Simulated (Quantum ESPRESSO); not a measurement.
# Band extrema and thermoelectric coefficients of CuCl, part 2 of 5

How do electrons and holes move in CuCl? Find the band edges, their curvature and the transport coefficients against doping.

Quantum ESPRESSO 7.5; DFT LDA, scalar-relativistic, plane waves, GBRV ultrasoft pseudopotentials.

So far, gap on the ground-state mesh (eV): step 2 (a first look on a coarse mesh) 0.391.

## 3. Relaxing the structure

Gaps and masses hang on the geometry, which is therefore relaxed at this level first.

The input, relax.in:

```
&control
   calculation = 'vc-relax'
   prefix = 'x'
   outdir = './tmp'
   pseudo_dir = './pseudo'
   tprnfor = .true.
   tstress = .true.
   forc_conv_thr = 2.0d-05
   etot_conv_thr = 1.0d-07
   nstep = 40
/
&system
   ibrav = 0
   nat = 2
   ntyp = 2
   ecutwfc = 45.0
   ecutrho = 270.0
   occupations = 'fixed'
   nbnd = 15
/
&electrons
   conv_thr = 1.0d-11
   mixing_beta = 0.7
   electron_maxstep = 100
/
&ions
/
&cell
   press_conv_thr = 0.1
/
ATOMIC_SPECIES
 Cu     63.5460  Cu.upf
 Cl     35.4500  Cl.upf
CELL_PARAMETERS angstrom
     1.917159045    1.106872290    3.068560000
    -1.917159045    1.106872290    3.068560000
     0.000000000   -2.213744581    3.068560000
ATOMIC_POSITIONS crystal
 Cu     0.987294000   0.987294000   0.987294000
 Cl     0.245706000   0.245706000   0.245706000
K_POINTS automatic
 12 12 12 0 0 0
```

Command:

```console
$ OMP_NUM_THREADS=1 mpirun -n 4 pw.x -nk 4 -in relax.in > relax.out
```

The program printed:

```text
[banner, memory and clock lines left out]
Program PWSCF v.7.5

     Message from routine setup:
     using ibrav=0 with symmetry is DISCOURAGED, use correct ibrav instead

     G-vector sticks info

     bravais-lattice index     =            0
     lattice parameter (alat)  =       7.1502  a.u.
     unit-cell volume          =     263.6563 (a.u.)^3
     number of atoms/cell      =            2
     number of atomic types    =            2
     number of electrons       =        26.00
     number of Kohn-Sham states=           15
     kinetic-energy cutoff     =      45.0000  Ry
     charge density cutoff     =     270.0000  Ry
     scf convergence threshold =      1.0E-11
     mixing beta               =       0.7000
     number of iterations used =            8  plain     mixing
     energy convergence thresh.=      1.0E-07
     force convergence thresh. =      2.0E-05
     press convergence thresh. =      1.0E-01
     Exchange-correlation=  SLA  PZ   NOGX NOGC
                           (   1   1   0   0   0   0   0)
     nstep                     =           40

     celldm(1)=   7.150242  celldm(2)=   0.000000  celldm(3)=   0.000000
     celldm(4)=   0.000000  celldm(5)=   0.000000  celldm(6)=   0.000000

     crystal axes: (cart. coord. in units of alat)
               a(1) = (   0.506683   0.292534   0.810985 )
               a(2) = (  -0.506683   0.292534   0.810985 )
               a(3) = (   0.000000  -0.585067   0.810985 )

     reciprocal axes: (cart. coord. in units 2 pi/alat)
               b(1) = (  0.986810  0.569735  0.411023 )
               b(2) = ( -0.986810  0.569735  0.411023 )
               b(3) = (  0.000000 -1.139470  0.411023 )

     PseudoPot. # 1 for Cu read from file:
     ./pseudo/Cu.upf
     Pseudo is Ultrasoft + core correction, Zval = 19.0
     Using radial grid of  867 points,  6 beta functions with:
                l(1) =   0
                l(2) =   0
                l(3) =   1
                l(4) =   1
                l(5) =   2
                l(6) =   2
     Q(r) pseudized with  8 coefficients,  rinner =    1.150   1.150   1.150
                                                       1.150   1.150

     PseudoPot. # 2 for Cl read from file:
     ./pseudo/Cl.upf
     Pseudo is Ultrasoft + core correction, Zval =  7.0
     Using radial grid of  909 points,  6 beta functions with:
                l(1) =   0
                l(2) =   0
                l(3) =   1
                l(4) =   1
                l(5) =   2
                l(6) =   2
     Q(r) pseudized with  8 coefficients,  rinner =    1.300   1.300   1.300
                                                       1.300   1.300

     atomic species   valence    mass     pseudopotential
     Cu               19.00    63.54600     Cu( 1.00)
     Cl                7.00    35.45000     Cl( 1.00)

      6 Sym. Ops. (no inversion) found

   Cartesian axes

     site n.     atom                  positions (alat units)
         1        Cu     tau(   1) = (  -0.0000000  -0.0000000   2.4020416  )
         2        Cl     tau(   2) = (   0.0000000  -0.0000000   0.5977916  )

     number of k points=   189

     Number of k-points >= 100: set verbosity='high' to print them.

     Dense  grid:    19771 G-vectors     FFT dimensions: (  40,  40,  40)

     Smooth grid:    10789 G-vectors     FFT dimensions: (  32,  32,  32)

     Initial potential from superposition of free atoms

     starting charge      25.0000, renormalised to      26.0000

     negative rho (up, down):  1.517E-02 0.000E+00
     Starting wfcs are   17 randomized atomic wfcs

     per-process dynamical memory:    38.4 Mb

     Self-consistent Calculation

     iteration #  1     ecut=    45.00 Ry     beta= 0.70
     Davidson diagonalization with overlap
     ethr =  1.00E-02,  avg # of iterations =  3.9

     negative rho (up, down):  1.390E-02 0.000E+00

     total energy              =    -436.17024366 Ry
     estimated scf accuracy    <       1.07400098 Ry

     iteration #  2     ecut=    45.00 Ry     beta= 0.70
     Davidson diagonalization with overlap
     ethr =  4.13E-03,  avg # of iterations =  3.9

     negative rho (up, down):  1.383E-02 0.000E+00

     total energy              =    -436.46036629 Ry
     estimated scf accuracy    <       3.57806816 Ry

     iteration #  3     ecut=    45.00 Ry     beta= 0.70
     Davidson diagonalization with overlap
     ethr =  4.13E-03,  avg # of iterations =  2.9

     negative rho (up, down):  1.394E-02 0.000E+00

     total energy              =    -436.86011208 Ry
     estimated scf accuracy    <       0.14708418 Ry

     iteration #  4     ecut=    45.00 Ry     beta= 0.70
     Davidson diagonalization with overlap
     ethr =  5.66E-04,  avg # of iterations =  2.6

     negative rho (up, down):  1.383E-02 0.000E+00

     total energy              =    -436.88290399 Ry
     estimated scf accuracy    <       0.00866535 Ry

     iteration #  5     ecut=    45.00 Ry     beta= 0.70
     Davidson diagonalization with overlap
     ethr =  3.33E-05,  avg # of iterations =  4.9

     negative rho (up, down):  1.373E-02 0.000E+00

     total energy              =    -436.88755343 Ry
     estimated scf accuracy    <       0.00096133 Ry

     iteration #  6     ecut=    45.00 Ry     beta= 0.70
     Davidson diagonalization with overlap
     ethr =  3.70E-06,  avg # of iterations =  4.2

     negative rho (up, down):  1.362E-02 0.000E+00

     total energy              =    -436.88774828 Ry
     estimated scf accuracy    <       0.00001180 Ry

     iteration #  7     ecut=    45.00 Ry     beta= 0.70
     Davidson diagonalization with overlap
     ethr =  4.54E-08,  avg # of iterations =  5.4

     negative rho (up, down):  1.358E-02 0.000E+00

     total energy              =    -436.88775875 Ry
     estimated scf accuracy    <       0.00001493 Ry

     iteration #  8     ecut=    45.00 Ry     beta= 0.70
     Davidson diagonalization with overlap
     ethr =  4.54E-08,  avg # of iterations =  4.2

     negative rho (up, down):  1.357E-02 0.000E+00

     total energy              =    -436.88776037 Ry
     estimated scf accuracy    <       0.00001980 Ry

     iteration #  9     ecut=    45.00 Ry     beta= 0.70
     Davidson diagonalization with overlap
     ethr =  4.54E-08,  avg # of iterations =  3.7

     negative rho (up, down):  1.357E-02 0.000E+00

     total energy              =    -436.88776365 Ry
     estimated scf accuracy    <       0.00000001 Ry

     iteration # 10     ecut=    45.00 Ry     beta= 0.70
     Davidson diagonalization with overlap
     ethr =  4.36E-11,  avg # of iterations =  7.6

[...]
Cu               0.9915043243        0.9915043243        0.9915043243
Cl               0.2414956757        0.2414956757        0.2414956757
End final coordinates

     Writing config-only to output data dir ./tmp/x.save/ :
     XML data file

     Final scf calculation at the relaxed structure.
     The G-vectors are recalculated for the final unit cell
     Results may differ from those at the preceding step.

     G-vector sticks info

     bravais-lattice index     =            0
     lattice parameter (alat)  =       7.1502  a.u.
     unit-cell volume          =     237.5147 (a.u.)^3
     number of atoms/cell      =            2
     number of atomic types    =            2
     number of electrons       =        26.00
     number of Kohn-Sham states=           15
     kinetic-energy cutoff     =      45.0000  Ry
     charge density cutoff     =     270.0000  Ry
     scf convergence threshold =      4.3E-13
     mixing beta               =       0.7000
     number of iterations used =            8  plain     mixing
     press convergence thresh. =      1.0E-01
     Exchange-correlation=  SLA  PZ   NOGX NOGC
                           (   1   1   0   0   0   0   0)

     celldm(1)=   7.150242  celldm(2)=   0.000000  celldm(3)=   0.000000
     celldm(4)=   0.000000  celldm(5)=   0.000000  celldm(6)=   0.000000

     crystal axes: (cart. coord. in units of alat)
               a(1) = (   0.486087   0.280643   0.793797 )
               a(2) = (  -0.486087   0.280643   0.793797 )
               a(3) = (  -0.000000  -0.561285   0.793797 )

     reciprocal axes: (cart. coord. in units 2 pi/alat)
               b(1) = (  1.028622  0.593875  0.419923 )
               b(2) = ( -1.028622  0.593875  0.419923 )
               b(3) = (  0.000000 -1.187750  0.419923 )

     PseudoPot. # 1 for Cu read from file:
     ./pseudo/Cu.upf
     Pseudo is Ultrasoft + core correction, Zval = 19.0
     Using radial grid of  867 points,  6 beta functions with:
                l(1) =   0
                l(2) =   0
                l(3) =   1
                l(4) =   1
                l(5) =   2
                l(6) =   2
     Q(r) pseudized with  8 coefficients,  rinner =    1.150   1.150   1.150
                                                       1.150   1.150

     PseudoPot. # 2 for Cl read from file:
     ./pseudo/Cl.upf
     Pseudo is Ultrasoft + core correction, Zval =  7.0
     Using radial grid of  909 points,  6 beta functions with:
                l(1) =   0
                l(2) =   0
                l(3) =   1
                l(4) =   1
                l(5) =   2
                l(6) =   2
     Q(r) pseudized with  8 coefficients,  rinner =    1.300   1.300   1.300
                                                       1.300   1.300

     atomic species   valence    mass     pseudopotential
     Cu               19.00    63.54600     Cu( 1.00)
     Cl                7.00    35.45000     Cl( 1.00)

      6 Sym. Ops. (no inversion) found

   Cartesian axes

     site n.     atom                  positions (alat units)
         1        Cu     tau(   1) = (  -0.0000000  -0.0000000   2.3611586  )
         2        Cl     tau(   2) = (   0.0000000  -0.0000000   0.5750954  )

     number of k points=   189

     Number of k-points >= 100: set verbosity='high' to print them.

     Dense  grid:    17933 G-vectors     FFT dimensions: (  40,  40,  40)

     Smooth grid:     9721 G-vectors     FFT dimensions: (  30,  30,  30)

     Initial potential from superposition of free atoms

     starting charge      25.0000, renormalised to      26.0000

[...]
Starting wfcs are   17 randomized atomic wfcs

     per-process dynamical memory:    54.7 Mb

     Self-consistent Calculation

[...]
c_bands:  1 eigenvalues not converged
     c_bands:  1 eigenvalues not converged
     c_bands:  1 eigenvalues not converged
     c_bands:  1 eigenvalues not converged
     c_bands:  1 eigenvalues not converged
     c_bands:  1 eigenvalues not converged
     c_bands:  1 eigenvalues not converged
     c_bands:  1 eigenvalues not converged
     c_bands:  1 eigenvalues not converged
     c_bands:  1 eigenvalues not converged
     c_bands:  1 eigenvalues not converged
[...]
total energy              =    -436.89308489 Ry
[...]
iteration # 15     ecut=    45.00 Ry     beta= 0.70
     Davidson diagonalization with overlap
     ethr =  1.08E-11,  avg # of iterations =  2.0

[...]
total energy              =    -436.89308489 Ry
     estimated scf accuracy    <          1.9E-10 Ry

     iteration # 16     ecut=    45.00 Ry     beta= 0.70
     Davidson diagonalization with overlap
     ethr =  7.17E-13,  avg # of iterations =  4.3

[...]
total energy              =    -436.89308489 Ry
     estimated scf accuracy    <          4.4E-13 Ry

     iteration # 17     ecut=    45.00 Ry     beta= 0.70
     Davidson diagonalization with overlap
     ethr =  1.00E-13,  avg # of iterations =  2.2

     negative rho (up, down):  1.341E-02 0.000E+00

     total energy              =    -436.89308489 Ry
     estimated scf accuracy    <          1.9E-12 Ry

     iteration # 18     ecut=    45.00 Ry     beta= 0.70
     Davidson diagonalization with overlap
     ethr =  1.00E-13,  avg # of iterations =  1.9

     negative rho (up, down):  1.341E-02 0.000E+00

     total energy              =    -436.89308489 Ry
     estimated scf accuracy    <          1.6E-11 Ry

     iteration # 19     ecut=    45.00 Ry     beta= 0.70
     Davidson diagonalization with overlap
     ethr =  1.00E-13,  avg # of iterations =  1.0

     negative rho (up, down):  1.341E-02 0.000E+00

     total energy              =    -436.89308489 Ry
     estimated scf accuracy    <          1.6E-11 Ry

     iteration # 20     ecut=    45.00 Ry     beta= 0.70
     Davidson diagonalization with overlap
     ethr =  1.00E-13,  avg # of iterations =  1.0

     negative rho (up, down):  1.341E-02 0.000E+00

     total energy              =    -436.89308489 Ry
     estimated scf accuracy    <          1.2E-11 Ry

     iteration # 21     ecut=    45.00 Ry     beta= 0.70
     Davidson diagonalization with overlap
     ethr =  1.00E-13,  avg # of iterations =  1.0

     negative rho (up, down):  1.341E-02 0.000E+00

     total energy              =    -436.89308489 Ry
     estimated scf accuracy    <          7.3E-12 Ry

     iteration # 22     ecut=    45.00 Ry     beta= 0.70
     Davidson diagonalization with overlap
     ethr =  1.00E-13,  avg # of iterations =  1.0

     negative rho (up, down):  1.341E-02 0.000E+00

     End of self-consistent calculation

     Number of k-points >= 100: set verbosity='high' to print the bands.

     highest occupied, lowest unoccupied level (ev):     8.4355    9.0620

!    total energy              =    -436.89308489 Ry
     estimated scf accuracy    <          4.3E-13 Ry

     The total energy is the sum of the following terms:
     one-electron contribution =    -373.76820156 Ry
     hartree contribution      =     197.59049369 Ry
     xc contribution           =     -47.79940127 Ry
     ewald contribution        =    -212.91597576 Ry

     convergence has been achieved in  22 iterations

     negative rho (up, down):  1.341E-02 0.000E+00

     Forces acting on atoms (cartesian axes, Ry/au):

     atom    1 type  1   force =     0.00000000   -0.00000000   -0.00000379
     atom    2 type  2   force =    -0.00000000    0.00000000    0.00000379

     Total force =     0.000005     Total SCF correction =     0.000000

     Computing stress (Cartesian axis) and pressure

     negative rho (up, down):  1.341E-02 0.000E+00
          total   stress  (Ry/bohr**3)                   (kbar)     P=        1.41
   0.00000956   0.00000000   0.00000000            1.41        0.00        0.00
  -0.00000000   0.00000956   0.00000000           -0.00        1.41        0.00
   0.00000000   0.00000000   0.00000961            0.00        0.00        1.41

     XML data file, charge density, pseudopotentials, collected wavefunctions
```

Run time: 3.7 min. Hardware: 4 MPI ranks of Arm Neoverse V2, shared host; peak memory 0.1 GiB.

Step by step:

```
step  energy less that of the first step (eV)  largest force (eV/Å)  volume (Å³)
   1                                   0.0000                0.0503        39.07
   2                                  -0.0394                0.0606        37.89
   3                                  -0.0758                0.0730        36.14
   4                                  -0.0816                0.0681        34.99
   5                                  -0.0820                0.0600        35.17
   6                                  -0.0822                0.0478        35.21
   7                                  -0.0823                0.0360        35.22
   8                                  -0.0825                0.0200        35.22
   9                                  -0.0827                0.0001        35.19
  10                                  -0.0829                0.0138        35.18
  11                                  -0.0831                0.0218        35.17
  12                                  -0.0834                0.0217        35.17
  13                                  -0.0836                0.0091        35.18
  14                                  -0.0836                0.0022        35.19
  15                                  -0.0836                0.0000        35.20
  16                                  -0.0724                0.0001        35.20
```

| cell as run | before | after | change |
| --- | --- | --- | --- |
| a (Å) | 3.784 | 3.679 | -2.8 % |
| b (Å) | 3.784 | 3.679 | -2.8 % |
| c (Å) | 3.784 | 3.679 | -2.8 % |
| α (°) | 60.89 | 60.00 | -1.5 % |
| β (°) | 60.89 | 60.00 | -1.5 % |
| γ (°) | 60.89 | 60.00 | -1.5 % |
| volume (Å³/atom) | 19.53 | 17.60 | -9.9 % |

The atoms that moved most (Å, as changes of fractional coordinates times the final cell):

```
atom     dx     dy      dz  length
 Cu1  0.000  0.000   0.038   0.038
 Cl2  0.000  0.000  -0.038   0.038
```

Final coordinates:

```cif
data_structure
_symmetry_space_group_name_H-M 'P 1'
_symmetry_Int_Tables_number 1
_cell_length_a 3.6785
_cell_length_b 3.6785
_cell_length_c 3.6785
_cell_angle_alpha 59.999
_cell_angle_beta 59.999
_cell_angle_gamma 59.999
_cell_volume 35.20
loop_
_atom_site_label
_atom_site_type_symbol
_atom_site_fract_x
_atom_site_fract_y
_atom_site_fract_z
_atom_site_occupancy
Cu1 Cu 0.99150 0.99150 0.99150 1
Cl2 Cl 0.24150 0.24150 0.24150 1
```

Numbers from this step:

```yaml
free_energy: -5944.2332 eV
energy_per_atom: -2972.1166 eV
volume_per_atom: 17.60 Å³
pressure: 0.141 GPa
gap_on_the_ground_state_mesh: 0.6265 eV
```

The relaxation ends with a largest force of 9.7e-5 eV/Å.

(Part 2 of 5 ends here.)

[Launcher and loader lines and one remark on files are left out of these logs.]

[Logs are printed without paths, hosts, clocks, repeated set-up lines and the standing remarks that a program may print on its own settings, such as how far it seeks lower states.]

[Hosts, paths, dates, database ids (printed as entryN), source tags and the programs' standing remarks are cut or masked in the printed files.]
